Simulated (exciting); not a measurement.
SrHfO3, space group P4mm, O K edge of atom 3, with 1 Hf at 2.04 Å and 1 Hf at 2.10 Å (linear, site symmetry 4mm); the tensor is averaged over the atoms equivalent by symmetry. Method: exciting, all-electron LAPW+lo, LDA, exchange and screened direct term (singlet BSE), 4×4×3 shifted k points, 36 conduction bands, |G+q| up to 3 bohr⁻¹, full RPA screening with nempty = 61, Lorentzian half width 0.45 eV.

```xyz
5
Lattice="4.1381 0.0000 0.0000 0.0000 4.1381 0.0000 0.0000 0.0000 4.1467" Properties=species:S:1:pos:R:3 pbc="T T T"
Hf    0.0000    0.0000    4.1170
Sr    2.0691    2.0691    2.1348
O     0.0000    0.0000    2.0150
O     0.0000    2.0691    4.0440
O     2.0691    0.0000    4.0440
```

Energy from the Kohn–Sham onset, core level to the lowest empty state found on the meshes used; scaled to the maximum of the polarisation mean:

```tsv
E (eV)	curve 1	curve 2
-4.0	0.01	0.03
-3.5	0.01	0.04
-3.0	0.01	0.05
-2.5	0.02	0.07
-2.0	0.02	0.11
-1.5	0.03	0.18
-1.0	0.03	0.35
-0.5	0.04	0.91
0.0	0.07	1.30
0.5	0.13	1.05
1.0	0.21	1.35
1.5	0.30	1.05
2.0	0.36	0.58
2.5	0.33	0.48
3.0	0.34	0.46
3.5	0.40	0.40
4.0	0.60	0.29
4.5	1.26	0.21
5.0	1.04	0.18
5.5	0.81	0.17
6.0	0.61	0.17
6.5	0.49	0.18
7.0	0.60	0.16
7.5	1.03	0.17
8.0	1.15	0.22
8.5	0.76	0.21
9.0	0.49	0.19
9.5	0.29	0.19
10.0	0.22	0.19
10.5	0.22	0.13
11.0	0.21	0.10
11.5	0.21	0.09
12.0	0.16	0.12
12.5	0.11	0.14
13.0	0.08	0.15
13.5	0.07	0.24
14.0	0.08	0.37
14.5	0.07	0.38
15.0	0.07	0.28
15.5	0.08	0.24
16.0	0.09	0.21
16.5	0.08	0.19
17.0	0.06	0.18
17.5	0.05	0.18
18.0	0.05	0.17
18.5	0.05	0.14
19.0	0.06	0.13
19.5	0.06	0.11
20.0	0.05	0.09
20.5	0.04	0.09
21.0	0.04	0.09
21.5	0.03	0.11
22.0	0.04	0.12
22.5	0.05	0.16
23.0	0.08	0.15
```

Question: The curves are the diagonal elements of Im ε for ε ∥ c and ⊥ c. Which is which?

Curve 1: ε ∥ c, maxima 1.9 eV (0.36), 4.6 eV (1.37) and 7.9 eV (1.19). Curve 2: ε ⊥ c, maxima -0.2 eV (1.35), 1.1 eV (1.38) and 14.3 eV (0.41); 1 lower ones aren't listed. A K edge probes the empty p states along ε, which follow the bonds' lengths and directions.

Wall times in the study that this comes from, which may hold more runs than are used here (exciting, LDA, LAPW, SrHfO3, 5 atoms), on shared hosts:

| run | k-mesh | empty bands | hardware | runs | wall time |
| --- | --- | --- | --- | --- | --- |
| SCF | 4×4×4 | – | 4 MPI ranks of Arm Neoverse V1 | 2 | 2.1 to 2.5 min each |
| core-level BSE | 4×4×3 | 36 | 4 MPI ranks of Arm Neoverse V1 | 1 | 17 min |
| core-level BSE, from stored matrix elements | 4×4×3 | 36 | 4 MPI ranks of Arm Neoverse V1 | 1 | 11 min |
| independent-particle core spectrum, from stored matrix elements | 4×4×3 | 36 | 4 threads of Arm Neoverse V1 | 1 | 3 s |
| core-level BSE without the direct term, from stored matrix elements | 4×4×3 | 36 | 4 threads of Arm Neoverse V1 | 1 | 24 s |
| SCF (altered settings) | 4×4×4 | – | 4 MPI ranks of Arm Neoverse V1 | 1 | 2.5 min |
| core-level BSE (altered settings) | 2×2×2 | 36 | 4 MPI ranks of Arm Neoverse V1 | 1 | 2.2 min |

Each time is that of one step. Some steps read the files of earlier runs, which need not all be listed here.

[Banner, clock and machine lines of the logs are left out without a mark of their own.]

[Logs are printed without paths, hosts, clocks, repeated set-up lines and the standing remarks that a program may print on its own settings, such as how far it seeks lower states.]

[Hosts, paths, dates, database ids (printed as entryN), source tags and the programs' standing remarks are cut or masked in the printed files.]
